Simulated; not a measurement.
# Quasiparticle gap of ZrO2 (P2_1/c)

Wanted: the gap of ZrO2 (P2_1/c) with a many-body correction, and the time that it takes.

Method: HSE06, then G0W0 on it, plane waves, PAW.

**Experimental background.**

- Gap 4.61 eV: direct optical gap from Tauc plot, main transition; UV-vis diffuse reflectance, Tauc plot; powder (white zirconia pyrolysed in air at 900 C, about 1% tetragonal, some free carbon) (“Dominating role of crystal structure over defect chemistry in black and white zirconia on visible light photocatalytic activity”, 2018, pmc:5882956).

- Gap 4.85 eV: direct optical gap from Tauc plot, main transition; UV-vis diffuse reflectance, Tauc plot; powder (white zirconia pyrolysed in air at 1400 C, pure monoclinic) (“Dominating role of crystal structure over defect chemistry in black and white zirconia on visible light photocatalytic activity”, 2018, pmc:5882956).

Report form: the programs' logs are mostly left out.

In doubt: masses and optical values from hybrid runs of this build are listed as unsure (step 3), which bears on the screening that GW takes from such a start.

## 1. The structure

The structure is monoclinic, space group P2_1/c (No. 14). The conventional cell has a = 5.149 Å, b = 5.202 Å, c = 5.323 Å, α = 90.00°, β = 99.16°, γ = 90.00°. Nearest to Zr lie 7 O at 2.05 to 2.27 Å. Nearest to O lie 4 Zr at 2.15 to 2.27 Å. Nearest to O lie 3 Zr at 2.05 to 2.16 Å. Farther neighbours and most contacts between anions are not listed.

As a file:

```cif
data_structure
_symmetry_space_group_name_H-M 'P 1'
_symmetry_Int_Tables_number 1
_cell_length_a 5.1487
_cell_length_b 5.2023
_cell_length_c 5.3231
_cell_angle_alpha 90.000
_cell_angle_beta 99.164
_cell_angle_gamma 90.000
_cell_volume 140.76
loop_
_atom_site_label
_atom_site_type_symbol
_atom_site_fract_x
_atom_site_fract_y
_atom_site_fract_z
_atom_site_occupancy
Zr1 Zr 0.27620 0.03970 0.20900 1
Zr2 Zr 0.72380 0.53970 0.29100 1
Zr3 Zr 0.72380 0.96030 0.79100 1
Zr4 Zr 0.27620 0.46030 0.70900 1
O5 O 0.44900 0.75590 0.47920 1
O6 O 0.55100 0.25590 0.02080 1
O7 O 0.55100 0.24410 0.52080 1
O8 O 0.44900 0.74410 0.97920 1
O9 O 0.06940 0.33150 0.34630 1
O10 O 0.93060 0.83150 0.15370 1
O11 O 0.93060 0.66850 0.65370 1
O12 O 0.06940 0.16850 0.84630 1
```

The cell and positions come from the Crystallography Open Database and are kept as given unless a step says otherwise. The default PAW set here is soft_2. Its files were made with PBE.

## 2. The starting point: HSE06

HSE06 mixes in a quarter of exact exchange at short range.

This step: DFT, HSE06, plane waves, PAW.

The input, input.yaml:

```yaml
crystal:
  lattice:
    - [5.1487, 0.0, 0.0]
    - [0.0, 5.2023, 0.0]
    - [-0.8477618041, 0.0, 5.2551587544]
  atoms:
    - { symbol: Zr, position: [0.2762, 0.0397, 0.209] }
    - { symbol: Zr, position: [0.7238, 0.5397, 0.291] }
    - { symbol: Zr, position: [0.7238, 0.9603, 0.791] }
    - { symbol: Zr, position: [0.2762, 0.4603, 0.709] }
    - { symbol: O, position: [0.449, 0.7559, 0.4792] }
    - { symbol: O, position: [0.551, 0.2559, 0.0208] }
    - { symbol: O, position: [0.551, 0.2441, 0.5208] }
    - { symbol: O, position: [0.449, 0.7441, 0.9792] }
    - { symbol: O, position: [0.0694, 0.3315, 0.3463] }
    - { symbol: O, position: [0.9306, 0.8315, 0.1537] }
    - { symbol: O, position: [0.9306, 0.6685, 0.6537] }
    - { symbol: O, position: [0.0694, 0.1685, 0.8463] }
kpoints:
  mp_grid: { grid: [4, 4, 4] }
  band_path:
    path:
      - [0.0, 0.0, 0.0]
      - [0.0, 0.5, 0.0]
      - [0.0, 0.5, 0.5]
      - [0.0, 0.0, 0.5]
      - [-0.5, 0.0, 0.5]
      - [-0.5, 0.5, 0.5]
      - [-0.5, 0.5, 0.0]
      - [-0.5, 0.0, 0.0]
    npoints: 1
hamiltonian:
  xc: hse06
scf:
  occupations: { method: fixed }
  n_extra_bands: 8
output:
  eigenvalues: true
  write_density: true
  write_potential: true
  elf: true
  volumetric_format: npy
```

Started as:

```console
> dft run input.yaml --threads 3 --pin off --max-ram 92160MiB --backend cuda --events-out ev --progress --plain --runs-dir out --devices 1 --max-vram 13GiB
```

The job ended after 63 s (1 × NVIDIA H100 80GB HBM3 (shared by 6 runs) with 3 threads of AMD EPYC 7R13 (Zen 3), shared host; peak memory 1.8 GiB; 82 s of CPU time).

Numbers from this step:

```yaml
gap: 5.218 eV
valence_top_at: Γ
conduction_bottom_at: Y_2
least_direct_gap: 5.294 eV
exact_exchange_fraction: 0.25
```

Over mesh and listed points the gap is 5.218 eV, from k = Γ to k = (-0.500, 0.000, 0.000). The least direct gap found is 5.294 eV, at k = (-0.500, 0.000, 0.000).

Electrostatic potential energy in the ac plane at fractional y = 0.244, with atoms of O within 0.2 Å of it. With pseudopotentials it is smooth inside the atoms' cores, unlike the true potential.

Values in eV, 14 rows by 14 columns, each cell a mean:
```
  7  -1   7  12  13  12  -5 -23 -19   4  14  15  15  15
-16 -23  -7  10  11  11  11   7  10  13  13  14  15  10
-16 -20  -3   7   7   8  11  13  13  12  12  13  14   8
  6   4   7   5   4   6  10  13  13  13  13  14  15  14
 15  12   9   5   5   8  11   6   3  11  14  15  16  16
 16  14  11   8   9  10   0 -22 -24  -5  14  16  16  16
 16  14  13  12  12  11 -13 -28 -28 -10  13  16  16  16
  9   2   8  12  13  12  -5 -23 -18   4  14  15  16  16
-10 -18  -3  10  10  11  10   5   9  13  14  14  15  12
-11 -15  -1   6   5   7  10  13  13  13  13  14  15  11
  8   6   6   3   1   5  10  13  13  13  13  14  15  15
 15  12   7   3   2   6  10   7   5  11  14  15  16  16
 15  13  10   7   7  10   1 -22 -24  -5  14  16  16  16
 16  14  12  12  12  11 -13 -28 -28 -10  13  16  16  16
```
Columns run along a (5.1 Å; values clipped at the 3rd and 97th percentile), rows up along c (5.3 Å). Atoms in or near the plane, at fractional coordinates: O at (0.55, 0.02), O at (0.55, 0.52).

ELF in the ac plane at fractional y = 0.244, with atoms of O within 0.2 Å of it. It is the smooth field of the valence electrons, not physical close to the nuclei.

Values, 14 rows by 14 columns, each cell a mean:
```
0.78 0.81 0.76 0.43 0.14 0.48 0.80 0.74 0.78 0.77 0.43 0.08 0.19 0.61
0.79 0.75 0.79 0.49 0.12 0.24 0.63 0.74 0.67 0.42 0.13 0.07 0.41 0.77
0.80 0.78 0.73 0.36 0.09 0.07 0.18 0.24 0.17 0.08 0.04 0.08 0.46 0.78
0.77 0.73 0.47 0.19 0.11 0.07 0.10 0.23 0.29 0.23 0.10 0.06 0.30 0.67
0.39 0.31 0.15 0.10 0.09 0.14 0.47 0.71 0.75 0.68 0.39 0.09 0.10 0.30
0.09 0.10 0.08 0.06 0.09 0.39 0.77 0.72 0.71 0.81 0.63 0.18 0.03 0.06
0.39 0.49 0.42 0.18 0.13 0.56 0.79 0.49 0.54 0.80 0.64 0.18 0.05 0.18
0.75 0.79 0.74 0.39 0.13 0.48 0.80 0.73 0.76 0.76 0.44 0.09 0.18 0.57
0.80 0.79 0.77 0.44 0.11 0.25 0.62 0.73 0.67 0.45 0.15 0.07 0.39 0.75
0.81 0.80 0.69 0.31 0.10 0.08 0.18 0.25 0.19 0.09 0.04 0.08 0.44 0.77
0.75 0.69 0.42 0.20 0.17 0.10 0.10 0.22 0.28 0.24 0.10 0.06 0.28 0.64
0.36 0.27 0.14 0.14 0.15 0.14 0.43 0.71 0.76 0.69 0.40 0.09 0.09 0.27
0.07 0.09 0.08 0.07 0.09 0.36 0.77 0.74 0.72 0.81 0.63 0.18 0.03 0.05
0.42 0.52 0.43 0.18 0.13 0.55 0.79 0.47 0.53 0.80 0.64 0.18 0.05 0.19
```
Columns run along a (5.1 Å), rows up along c (5.3 Å). Atoms in or near the plane, at fractional coordinates: O at (0.55, 0.02), O at (0.55, 0.52).

## 3. One-shot GW

G0W0 replaces the xc potential by a self-energy built once from the orbitals of the start. Levels are corrected in the window of bands that the input names, at points of the mesh.

This step: G0W0 on HSE06, plane waves, PAW.

input.yaml, the sections that differ from step 2:

```yaml
kpoints:
  mp_grid: { grid: [4, 4, 4] }
scf:
  occupations: { method: fixed }
gw:
  n_empty_bands: 771
  ecut_chi: 180.0
  qp_bands: [v4, c4]
  qp_kpoints: band_edges
  screening: { model: contour_deformation }
# crystal, hamiltonian: as in step 2
# output: removed
```

It took 6.5 min on 1 × NVIDIA H100 80GB HBM3 (shared by 6 runs) with 3 threads; peak memory 5.4 GiB; 9 min of CPU time.

This step gave:

| Item | Value |
| --- | --- |
| bands summed | 819 |
| RPA ε∞ on this mesh (eigenvalues) | 3.802, 4.062, 4.094 |
| plane waves in the screening matrix | 771 |
| q-points in the mesh | 64 |
| G0W0 gap over the corrected points | 5.767 eV |
| k of the valence top | 0, 0, 0 |
| k of the conduction bottom | -0.5, 0, 0 |
| starting gap on the mesh | 5.218 eV |
| Z at the valence top | 0.7815 |
| Z at the conduction bottom | 0.8322 |
| least direct G0W0 gap over the corrected points | 5.847 eV |

Over 24 of 30 irreducible mesh points the G0W0 gap is 5.767 eV, from k = Γ to k = (-0.500, 0.000, 0.000). The HSE06 gap of this run on the mesh is 5.218 eV. The two states that bound the G0W0 gap lie that far apart at the start, so the correction of the gap is 5.767 − 5.218 = +0.549 eV.

Labels follow the order of the start: v1 is the top filled band, c1 the lowest empty one; levels that stay degenerate share a row, the window can cut a multiplet, doubted levels are not marked in this list, bands outside the window were not corrected, and the list may be a part of the corrected levels. Levels before and after the correction, in eV, zero at the valence-band top of each column:

|  | conduction bottom | valence top |
| --- | --- | --- |
| HSE06 | 5.22 | 0.00 |
| G0W0 | 5.77 | 0.00 |

|  | level | occupation | energy (eV) |
| --- | --- | --- | --- |
| HSE06 | Γ v3 | 2 | -0.549 |
| HSE06 | Γ v2 | 2 | -0.250 |
| HSE06 | Γ v1 | 2 | 0.000 |
| HSE06 | Γ c1 | 0 | 5.611 |
| HSE06 | Γ c2 | 0 | 6.027 |
| HSE06 | Γ c3 | 0 | 6.276 |
| HSE06 | (-0.5 0 0) v3 | 2 | -0.588 |
| HSE06 | (-0.5 0 0) v2 | 2 | -0.451 |
| HSE06 | (-0.5 0 0) v1 | 2 | -0.075 |
| HSE06 | (-0.5 0 0) c1 | 0 | 5.218 |
| HSE06 | (-0.5 0 0) c2 | 0 | 6.170 |
| HSE06 | (-0.5 0 0) c3 | 0 | 6.202 |
| G0W0 | Γ v3 | 2 | -0.564 |
| G0W0 | Γ v2 | 2 | -0.249 |
| G0W0 | Γ v1 | 2 | 0.000 |
| G0W0 | Γ c1 | 0 | 6.112 |
| G0W0 | Γ c2 | 0 | 6.622 |
| G0W0 | Γ c3 | 0 | 6.847 |
| G0W0 | (-0.5 0 0) v3 | 2 | -0.623 |
| G0W0 | (-0.5 0 0) v2 | 2 | -0.467 |
| G0W0 | (-0.5 0 0) v1 | 2 | -0.081 |
| G0W0 | (-0.5 0 0) c1 | 0 | 5.767 |
| G0W0 | (-0.5 0 0) c2 | 0 | 6.761 |
| G0W0 | (-0.5 0 0) c3 | 0 | 6.794 |

The parts of the quasiparticle energy for the two states that bound the G0W0 gap, in eV on the run's own scale (QP = start + Σx + Σc − Vxc, with Σc at the quasiparticle energy):

| edge | k | band | start | Σx | Σc | Vxc | Z | QP |
| --- | --- | --- | --- | --- | --- | --- | --- | --- |
| valence top | Γ | 48 | 9.502 | −25.814 | 4.040 | −21.735 | 0.781 | 9.463 |
| conduction bottom | (-0.500, 0.000, 0.000) | 49 | 14.720 | −10.480 | −4.729 | −15.719 | 0.832 | 15.230 |

For a hybrid start, Vxc holds its share of exact exchange.

## 4. Side by side

Each gap is the least one over the points named; times are wall times on shared hosts, not benchmarks. A G0W0 time includes the run's own self-consistent start. Runs with listed points see these and the mesh alone, so an edge that moves elsewhere is missed.

| level | mesh | files, cutoff | bands summed, screening | points | gap (eV) | valence top | conduction bottom | least direct gap (eV) | time |
| --- | --- | --- | --- | --- | --- | --- | --- | --- | --- |
| HSE06 | 4×4×4 | soft_2 PAW, 420 eV | - | mesh and listed points | 5.218 | Γ | (-0.500, 0.000, 0.000) | 5.294 | 63 s |
| G0W0@HSE06 | 4×4×4 | soft_2 PAW, 420 eV | 819, 180 eV | 24 of 30 irreducible mesh points | 5.767 | Γ | (-0.500, 0.000, 0.000) | 5.847 | 6.5 min |

Computed less measured, in eV, for the reports listed at the start; nothing is added to the computed values:

| row | computed (eV) | 4.61 eV (2018) | 4.85 eV (2018) |
| --- | --- | --- | --- |
| HSE06, gap | 5.218 | +0.608 | +0.368 |
| G0W0@HSE06, gap | 5.767 | +1.157 | +0.917 |
| G0W0@HSE06, least direct gap | 5.847 | +1.237 | +0.997 |

## 5. What came out

| Item | Value |
| --- | --- |
| HSE06 gap over mesh and listed points | 5.218 eV, from k = Γ to k = (-0.500, 0.000, 0.000) |
| G0W0@HSE06 gap over 24 of 30 irreducible mesh points | 5.767 eV, from k = Γ to k = (-0.500, 0.000, 0.000) |
| GW settings | 4×4×4 mesh, 771 empty bands, screening to 180 eV |
| known limits | finite bands, screening cutoff and k mesh; no spin-orbit coupling in G0W0 |

What this shows: Over 24 of 30 irreducible mesh points the G0W0 gap is 5.767 eV, from k = Γ to k = (-0.500, 0.000, 0.000). The HSE06 gap of this run on the mesh is 5.218 eV. The two states that bound the G0W0 gap lie that far apart at the start, so the correction of the gap is 5.767 − 5.218 = +0.549 eV. The valence state moves by 9.463 − 9.502 = −0.039 eV and the conduction state by 15.230 − 14.720 = +0.510 eV, on the run's own scale; how far single levels stand from their limit in bands is not shown. Both edges that HSE06 shows over mesh and listed points lie at k points where levels were corrected. Levels at other points were not corrected, so a lower G0W0 gap elsewhere in the zone is not ruled out. No second run with other bands and screening cutoff is shown, so the distance to the basis limit is not known. On another start, G0W0@r2SCAN runs of this series (4×4×4 mesh, soft_2 PAW; not shown as steps) give 5.390 eV with 174 bands and 54 eV, 5.255 eV with 406 bands and 108 eV and 5.343 eV with 819 bands and 180 eV. G0W0 on other starts in this series, not shown as steps and not all at these settings: 5.343 eV on r2SCAN (4×4×4, soft_2 PAW, 819 bands, 180 eV). Two runs of this series at another level, not shown as steps, test spin-orbit coupling. r2SCAN+SOC against r2SCAN: 4.166 − 4.165 = +0.001 eV, with the same mesh, set of files (read in its fully relativistic form for the spin-orbit run) and cutoff, and both edges at the same k points. The spin-orbit run sees mesh and listed points alone, so its gap is an upper bound: the coupling can move an edge off these points, and the change over the zone, its sign included where it is small, is not known. What spin-orbit coupling does to the G0W0 levels was not computed, so no sum with the G0W0 gap is formed. Against experiment, G0W0@HSE06 at 5.767 eV lies +1.157 eV from 4.61 eV (2018) and +0.917 eV from 4.85 eV (2018). The reports themselves run from 4.61 eV to 4.85 eV. The differences hold parts that these runs do not separate: finite bands, cutoffs and mesh, points of the zone that were not corrected, the start of G0W0, spin-orbit coupling missing from it, static nuclei, no electron-hole attraction, and what each experiment reads as the gap. How much each gives is not known from the steps shown. The G0W0 runs are scalar-relativistic. No pair of G0W0 runs that differ in the mesh alone is shown (4×4×4 is a supercell whose nearest images lie 21 Å apart), so the error from the mesh is not known here. G0W0 is shown with one set of atomic data (soft_2 PAW), so the error from the files is not known here.

[Paths, hosts, dates, memory and timing lines, banners, echoed tables and standing remarks are left out of the program output.]

[Logs are printed without paths, hosts, clocks, repeated set-up lines and the standing remarks that a program may print on its own settings, such as how far it seeks lower states.]

[Runs of the session that timed out or met a known fault of the program may be left out.]

[Cells called generated may have been cut or substituted from an entry of the Crystallography Open Database or the Materials Project.]

[Hosts, paths, dates, database ids (printed as entryN), source tags and the programs' standing remarks are cut or masked in the printed files.]

[Where an RPA ε∞ is given, it is that of the G0W0 mesh and is not shown converged in it. Names of k-points follow the symmetry that the program found, which can be lower than the space group named. Band edges on a path are those of the sampled points; other points can move an edge, and change direct to indirect where valleys lie close.]

[Hybrid gaps are those of their k-mesh and are not shown converged in it.]
